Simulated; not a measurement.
# GaN (P6_3mc): H_N, q = +3, part 2 of 2

How does the lattice of GaN (P6_3mc) respond to H_N at charge +3, and which states lie at the filling edge? The model is a cell of 72 host atoms with 1 N taken out and 1 H put in.

Plane-wave PAW DFT, r2SCAN and PBEsol; relaxation and single points of a defect supercell at fixed charge in a uniform background.

So far: The structure; Geometry, r2SCAN.

### Step 3. Single point on the relaxed structure

Level of this step: plane-wave PAW DFT, r2SCAN; single point of a charged defect supercell on the structure relaxed with r2SCAN; PAW set soft_1.

Defect states can disperse in a cell of this size, so the energy is taken again at a 2×2×2 shifted mesh, on the relaxed structure. This run also reports how far each state near the gap is spread, and the spin density at the nuclei.

The sampling is now a 2×2×2 shifted mesh.

The input, qp3_M1.point/input.yaml:

```yaml
crystal:
  checkpoint: "../qp3_M1.relax.run"
  host: checkpoint
total_charge: 3
basis:
  ecutwfc: 500
  xc_grid: 2
hamiltonian:
  xc: r2scan
  pseudopotentials: { kind: paw, paw: { folder: soft_1 } }
kpoints:
  mp_grid: { grid: [2, 2, 2], shift: [0.5, 0.5, 0.5] }
magnetization:
  spin_polarized: true
  initial_magnetization: 1
  spin_locking: { lock_magnetization: hard }
scf:
  occupations: { method: fermi_dirac, width: 0.01 }
  max_iter: 80
output:
  forces: true
  eigenvalues: true
  charged_corrections:
    epsilon: [5.83, 5.83, 6.02]
    static_epsilon: [10.1, 10.1, 11.19]
    defect_position: [0.555556, 0.444444, 0.437947]
  eigenstates: { localisation: true }
  populations: true
  efg: {}
checkpoint:
  read: "../qp3_M1.relax.run"
  write: "../qp3_M1.point.run"
  compress: false
  write_wavefunctions: false
  write_every: 100000
```

Run with:

```console
dft run input.yaml --threads 4 --pin off --max-ram 15073MiB --backend cpu --events-out ev --progress --plain --runs-dir out
```

Numbers of over 12 decimals in the logs are rounded to 6 here.

The program printed:

```text
[...]
crystal.checkpoint: the structure is that of <dir>, a `relax` run, at its step 10: its result, under r2scan at a charge of 3 e; 72 atoms read, 0 with a starting moment; crystal.structure_sha256 for this input is
[...]
Crystal: 72 atoms, lattice volume = 818.845 Å³
Basis set: ecut = 500 eV, 20899 PW (Γ), exchange–correlation on 144×144×160 points (8 copies of the dense FFT grid, shifted against one another)
Bands: 393, of which v1, the nominal top of the filled ones, is band 321 counted from 1 (320 counted from 0)
Symmetry: 1 space group operations
[...]
k-points: 4 of 8 (time reversal used)
[...]
Stability of the state it starts from, as read at its close in the collinear treatment: not read, because the mixer in use, unlike msr1, does not test its closes by its own steps (another_mixer); its run was given moments
Starting moments: Σ|m| = 1 μB on 72 of 72 sites; this step starts from the density that it was given
[...]
SCF iter   1: F=—  HF=-150008.883346 eV  |F-HF|=—  |Δ(HF+E_count)|=         —  Δρ=2.43e-3 (↑1.28e-3 ↓2.43e-3)  dr2=5.27e-2  dr2_τ=8.83e-4  dr2_m=1.42e-2  M=1.000 μB ∫|m|=1.223 μB  β_m=1.20  ethr=7.98e-6  ⟨swp⟩=3.0  Hψ=18162  notcnv=0
[...]
spin=Collinear: Kerker preconditioning applied to the charge; magnetization (m = ρ↑ − ρ↓) channel mixes plain (no charge-response kernel on spin).
SCF iter   2: F=—  HF=-150008.892403 eV  |F-HF|=—  |Δ(HF+E_count)|=   9.06e-3  Δρ=1.18e-3 (↑9.29e-4 ↓1.18e-3)  dr2=3.02e-2  dr2_τ=9.12e-5  dr2_m=2.85e-4  M=1.000 μB ∫|m|=1.224 μB  β_m=1.20  ethr=7.98e-6  ⟨swp⟩=2.8  Hψ=6294  notcnv=0  κ⁻¹=1.0e0(r=1)
[...]
SCF iter  12: F=-150008.895531 eV  HF=-150008.895531 eV  |F-HF|=1.86e-9  |Δ(HF+E_count)|=   2.13e-8  Δρ=6.85e-7 (↑6.53e-7 ↓6.85e-7)  dr2=8.36e-9  dr2_τ=6.69e-11  dr2_m=9.32e-11  M=1.000 μB ∫|m|=1.222 μB  ethr=4.97e-12  ⟨swp⟩=2.0  Hψ=5741  notcnv=0
SCF 1 converged in 12 iterations: F = -150008.895531 eV  dr2 = 8.36e-9
[...]
this state was not tested for a lower state beside it, because the mixer in use, unlike msr1, does not test its closes by its own steps (another_mixer; see scf.mixing.algorithm and scf.lower_state_search)
SCF converged after 12 iterations
Magnetization: 1.0000 μB (321.0000 up, 320.0000 down)
Absolute magnetization: 1.2231 μB (∫|ρ↑−ρ↓|, with the PAW one-centre terms)
[...]
Per-site moments (μB) at R_I (Å): [(0.000865456, 0.798881), (0.000565875, 0.799609), (0.00955508, 0.781408), [... 69 left out ...]
Free energy (F): -150008.895531 eV
[...]
Internal energy: -150008.891487 eV  (E = F + TS)
E sigma→0 (E₀):  -150008.893509 eV
Entropy (-TS):   -0.004044 eV (-0.056 meV/atom)
Fermi energy:    9.130983 (↑ 10.754646, ↓ 9.097704) eV
[...]
--- Forces (eV/Å), atoms counted from 1 ---
  atom   1  Ga    -0.06733443     0.02264477    -0.10923068
  atom   2  Ga     0.01399925    -0.00058540     0.01030763
  [... 8 atoms left out ...]
  atom  11  N      0.00765702     0.00367495     0.01779530
  [... 14 atoms left out ...]
  atom  26  Ga    -0.00705786     0.04036410     0.00955987
  atom  27  N      0.02606387    -0.02665754     0.00224182
  [... 5 atoms left out ...]
  atom  33  Ga     0.01505786    -0.00058090    -0.02004638
  atom  34  Ga    -0.00436179     0.00476538     0.00672662
  atom  35  H      0.04722015    -0.03107683     0.00453083
  [... 7 atoms left out ...]
  atom  43  N     -0.00925921    -0.00461156     0.02290868
  [... 14 atoms left out ...]
  atom  58  Ga    -0.06379004    -0.02149330    -0.00095358
  atom  59  N      0.04602475    -0.00996578     0.01838295
  atom  60  N      0.01809073    -0.03378286    -0.00475966
  [... 12 atoms left out ...]
  max |Σ_I F_I| component: 1.09e-2 eV/Å
--- PAW observables at the nuclei: V_zz in 10²¹ V/m², potentials from the cell's mean, atoms counted from 1 ---
  [... 20 lines on atoms farther from the defect left out ...]
  atom  11  N  V_zz =    +1.012113   η = 0.5717   by run symmetry: allowed
            electrostatic potential = -517.526316 V   contact ρ = 1412.397595 e/Å³   contact ρ_s (e/Å³): all electrons +0.006907, valence +0.024594
  [... 28 lines on atoms farther from the defect left out ...]
  atom  26  Ga V_zz =   +21.301594   η = 0.0108   by run symmetry: allowed
[...]
atom  27  N  V_zz =    +1.191774   η = 0.6359   by run symmetry: allowed
[...]
atom  33  Ga V_zz =   +25.272602   η = 0.0019   by run symmetry: allowed
[...]
atom  34  Ga V_zz =   +16.942901   η = 0.0135   by run symmetry: allowed
[...]
atom  35  H  V_zz =    +0.206413   η = 0.5435   by run symmetry: allowed
[...]
atom  43  N  V_zz =    +1.062968   η = 0.5190   by run symmetry: allowed
[...]
atom  58  Ga V_zz =   +22.484947   η = 0.0091   by run symmetry: allowed
[...]
atom  59  N  V_zz =    +1.168388   η = 0.7445   by run symmetry: allowed
[...]
atom  60  N  V_zz =    +1.161755   η = 0.6780   by run symmetry: allowed
[...]
F Makov-Payne    = n/a  (the rows are of the electrons' constant alone; dft place-levels tells what screens the charge)
[...]
--- Band table (eV; the first three rows and the last of 8) ---
[...]
[... further k-points left out ...]
--- Löwdin populations: 72 sites ---
  site symbol       q [e]    m [muB]
     0     Ga     12.1113    -0.0035
     1     Ga     12.1119    -0.0035
  [... 8 atoms left out ...]
    10      N      5.7866     0.0157
  [... 14 atoms left out ...]
    25     Ga     12.1442    -0.0008
    26      N      5.7849     0.0157
  [... 5 atoms left out ...]
    32     Ga     12.1126    -0.0009
    33     Ga     12.1735    -0.0014
    34      H      1.1494    -0.0002
  [... 7 atoms left out ...]
    42      N      5.7861     0.0158
  [... 14 atoms left out ...]
    57     Ga     12.1360    -0.0007
    58      N      5.7848     0.0154
    59      N      5.7872     0.0173
  [... 12 atoms left out ...]
  spilling = 0.001659 (of n_electrons = 641.000000)
```

The job ended after 6.4 min (4 threads of Arm Neoverse V2, shared host; peak memory 8 GiB).

Under r2SCAN at a 2×2×2 shifted mesh the largest force component on this structure is 0.16 eV/Å, so it isn't at rest in these settings.

States next to the filling edge at the first k-point, on the run's own zero (eigenstates.tsv). The participation number counts the atoms that a state is spread over, of 72; bands count from 0.

```csv
spin,band,energy (eV),occupation,participation,largest share on,share
down,315,8.650,1.00,35.6,N72,0.06
down,316,8.736,1.00,41.5,N47,0.05
down,317,8.758,1.00,39.0,N63,0.06
down,318,8.808,1.00,37.8,N12,0.04
down,319,9.000,1.00,41.8,N51,0.04
down,320,9.080,0.86,38.1,N23,0.05
down,321,12.399,0.00,12.5,H35,0.17
down,322,12.691,0.00,12.0,H35,0.19
down,323,12.841,0.00,10.9,Ga33,0.22
down,324,13.504,0.00,58.9,Ga58,0.04
down,325,14.142,0.00,54.0,Ga26,0.04
up,315,8.597,1.00,36.4,N72,0.06
up,316,8.679,1.00,42.3,N47,0.05
up,317,8.698,1.00,39.4,N63,0.05
up,318,8.761,1.00,38.2,N12,0.04
up,319,8.948,1.00,41.8,N51,0.04
up,320,9.021,1.00,39.5,N23,0.05
up,321,12.387,0.00,12.7,H35,0.17
up,322,12.680,0.00,12.0,H35,0.19
up,323,12.825,0.00,11.1,Ga33,0.21
up,324,13.477,0.00,58.2,Ga58,0.04
up,325,14.120,0.00,54.1,Ga26,0.04
```

Valence electrons by atom (Löwdin), nearest atoms first, with the excess over far atoms of the same element, which can also hold differences between inequivalent host sites (the log counts sites from 0):

```csv
atom,distance from the centre (Å),electrons,excess
H35,0.17,1.149,-
Ga34,2.08,12.173,0.057
Ga26,2.14,12.144,0.028
Ga58,2.16,12.136,0.019
Ga33,2.26,12.113,-0.004
N27,3.17,5.785,-0.002
N59,3.17,5.785,-0.002
N43,3.17,5.786,-0.001
```

The largest moments in the atoms' spheres: N23 0.05, N55 0.04, N31 0.04, N63 0.04, N15 0.04, N47 0.04 μB.

Isotropic hyperfine couplings from the contact spin densities (Fermi contact term with core polarisation, no dipolar part), the largest:

```csv
atom,isotope,distance from the centre (Å),contact spin density (e/Å³),A (MHz)
Ga46,69Ga,6.64,-0.328,-52.3
Ga14,69Ga,6.64,-0.328,-52.3
Ga54,69Ga,5.83,-0.325,-51.8
Ga6,69Ga,5.85,-0.321,-51.2
Ga70,69Ga,5.84,-0.320,-51.0
Ga22,69Ga,6.65,-0.306,-48.8
Ga53,69Ga,6.39,-0.282,-44.9
Ga21,69Ga,6.39,-0.267,-42.6
Ga38,69Ga,4.94,-0.249,-39.6
Ga49,69Ga,5.84,-0.239,-38.1
```

### Step 4. Single point on the relaxed structure, PBEsol

PBEsol on the same structure is run to see how far the result rests on the functional, though not on the errors that semilocal functionals share.

The input, qp3_M1.pbesol/input.yaml:

```yaml
crystal:
  checkpoint: "../qp3_M1.relax.run"
  host: checkpoint
total_charge: 3
basis:
  ecutwfc: 420
  xc_grid: 2
hamiltonian:
  xc: pbesol
  pseudopotentials: { kind: paw, paw: { folder: soft_1 }, xc_functional: pbe }
kpoints:
  mp_grid: { grid: [2, 2, 2], shift: [0.5, 0.5, 0.5] }
magnetization:
  spin_polarized: true
  initial_magnetization: 1
  spin_locking: { lock_magnetization: hard }
scf:
  occupations: { method: fermi_dirac, width: 0.01 }
  max_iter: 80
output:
  forces: true
  eigenvalues: true
  charged_corrections:
    epsilon: [5.83, 5.83, 6.02]
    static_epsilon: [10.1, 10.1, 11.19]
    defect_position: [0.555556, 0.444444, 0.437947]
checkpoint:
  write: "../qp3_M1.pbesol.run"
  compress: false
  write_wavefunctions: false
  write_every: 100000
```

The program printed:

```text
[...]
Crystal: 72 atoms, lattice volume = 818.845 Å³
Basis set: ecut = 420 eV, 15995 PW (Γ), exchange–correlation on 128×128×144 points (8 copies of the dense FFT grid, shifted against one another)
Bands: 393, of which v1, the nominal top of the filled ones, is band 321 counted from 1 (320 counted from 0)
Symmetry: 1 space group operations
[...]
k-points: 4 of 8 (time reversal used)
[...]
Starting moments: Σ|m| = 1 μB on 72 of 72 sites
[...]
SCF iter   1: F=—  HF=-148113.814420 eV  |F-HF|=—  |Δ(HF+E_count)|=         —  Δρ=5.85e-2 (↑5.80e-2 ↓5.85e-2)  dr2=8.37e1  dr2_m=1.91e-2  M=1.000 μB ∫|m|=1.014 μB  β_m=0.30  ethr=3.10e-3  ⟨swp⟩=4.2  Hψ=9892  notcnv=0  defer=86
[...]
--- Forces (eV/Å), atoms counted from 1 ---
  atom   1  Ga    -0.06046192     0.02468464    -0.09845670
  atom   2  Ga     0.01873946     0.00023176     0.01817046
  [... 8 atoms left out ...]
  atom  11  N     -0.01586125    -0.01868105    -0.00601477
  [... 14 atoms left out ...]
  atom  26  Ga    -0.00473098     0.09428128    -0.00578401
  atom  27  N      0.06406883    -0.03826751    -0.02453013
  [... 5 atoms left out ...]
  atom  33  Ga     0.01530140    -0.00111375     0.05237757
  atom  34  Ga     0.02456591    -0.01089223    -0.00023318
  atom  35  H      0.06359852    -0.03693171    -0.00652219
  [... 7 atoms left out ...]
  atom  43  N     -0.00237097     0.02686646    -0.00058410
  [... 14 atoms left out ...]
  atom  58  Ga    -0.11197962    -0.05134283    -0.01631161
  atom  59  N      0.07594297    -0.03994056    -0.01156684
  atom  60  N      0.06367895    -0.00722739    -0.01001088
  [... 12 atoms left out ...]
  max |Σ_I F_I| component: 1.26e-5 eV/Å
[...]
--- Band table (eV; the first three rows and the last of 8) ---
[...]
[... further k-points left out ...]
[key lines of the parts left out:]
SCF converged after 12 iterations
Magnetization: 1.0000 μB (321.0000 up, 320.0000 down)
Free energy (F): -148087.790571 eV
Fermi energy:    9.266292 (↑ 10.676743, ↓ 9.222972) eV
```

Wall time 3.6 min (4 threads); peak memory 6.1 GiB; 14 min of CPU time.

Under PBEsol at a 2×2×2 shifted mesh the largest force component on this structure is 0.15 eV/Å, so it isn't at rest in these settings.

The largest moments in the atoms' spheres: N23 0.04, N55 0.04, N31 0.03, N63 0.03, N15 0.03, N47 0.03 μB.

From the caveats of place-levels on the r2SCAN run of this state at a 2×2×2 shifted mesh, each cut to its opening words:

- charge +3 (1 μB): it parts from the run at its places by a charge that spreads by about 2.6 Å along one vector (1.4 Å or more is wide), by its potential at epsilon [5.83, 5.83, [...]
- charge +3 (1 μB): a band-filling correction moves a carrier to the host's band edge, which changes its energy by -0.807 eV
- charge +3 (1 μB): the host's ions (past the first shell or, of a walk that freed a part, those that it held) aren't shown at rest: they stand up to 0.043 Å off their sites, 0.25 [...]
- charge +3 (1 μB): its moments are held at its close (magnetization.spin_locking), by a field of 0.033 eV a Bohr magneton, and its energy and levels are of the state that this [...]
- charge +3 (1 μB): flagged: stability check not made

### Step 5. Outcome

- charge: +3
- total moment: 1.00 μB, locked in the input
- energy gained in the first finished relaxation of this state as set up: 2.72 eV, from the randomly displaced start
- largest displacement from the ideal sites (r2SCAN): 0.31 Å
- neighbours of H35 (r2SCAN): Ga 1.94, Ga 2.13, Ga 2.19, Ga 2.40, N 3.01, N 3.08, N 3.09, N 3.10, Ga 3.11, N 3.12 Å
- move of H35 off its site: 0.17 Å
- states at the filling edge: filled in part
- largest moment in an atom's sphere: 0.05 μB on N23
- largest moment in an atom's sphere: 0.04 μB on N23

What this shows: At charge +3 the cell relaxes by 2.72 eV from its start (a figure that depends in part on that start) in its first finished relaxation; after the last one (r2SCAN) atoms stand up to 0.31 Å from the ideal sites. place-levels (r2SCAN) holds charge +3 at 1 μB, and puts (+3/+2) at 0.00 eV (with band filling) above the valence top, with a gap of 2.35 eV. The energy fell by 2.718 eV from the randomly displaced start; against the sites as typed, Ga33 ends farthest off, by 0.31 Å, once the mean shift is taken out. Under r2SCAN at a 2×2×2 shifted mesh the largest force component on this structure is 0.16 eV/Å, so it isn't at rest in these settings. Against a neutral run at the same places, place-levels reads the difference in charge as wide (2.65 Å where it is widest against the cell, wide from 1.43 Å); the carrier so read can be that of either run. Under r2SCAN at a 2×2×2 shifted mesh, some levels at the filling edge are filled in part, under a smearing of 0.01 eV. Under r2SCAN at a 2×2×2 shifted mesh, the place-levels run that reads this state adds a band-filling term of -0.81 eV, which it does where it finds carriers beyond a band edge of the host. Under r2SCAN the spin or a carrier reads as spread out; as far as it is, those hyperfine couplings shrink as the cell grows and aren't those of a centre alone. Under PBEsol at a 2×2×2 shifted mesh, the place-levels run that reads this state adds a band-filling term of -0.82 eV, which it does where it finds carriers beyond a band edge of the host. Keep in mind: r2SCAN makes the gap too small and tends to spread out bound carriers; force components of up to 0.16 eV/Å remain in a run at the final settings.

[Logs are printed without paths, hosts, clocks, repeated set-up lines and the standing remarks that a program may print on its own settings, such as how far it seeks lower states.]

[Hosts, paths, dates, database ids (printed as entryN), source tags and the programs' standing remarks are cut or masked in the printed files.]

[A defect's name tells the site on which it was built; relaxed atoms can leave that site.]

[For some hosts the program warned that the k-mesh of the response run may be too coarse for force constants and the static dielectric constant; such warnings are not shown here.]
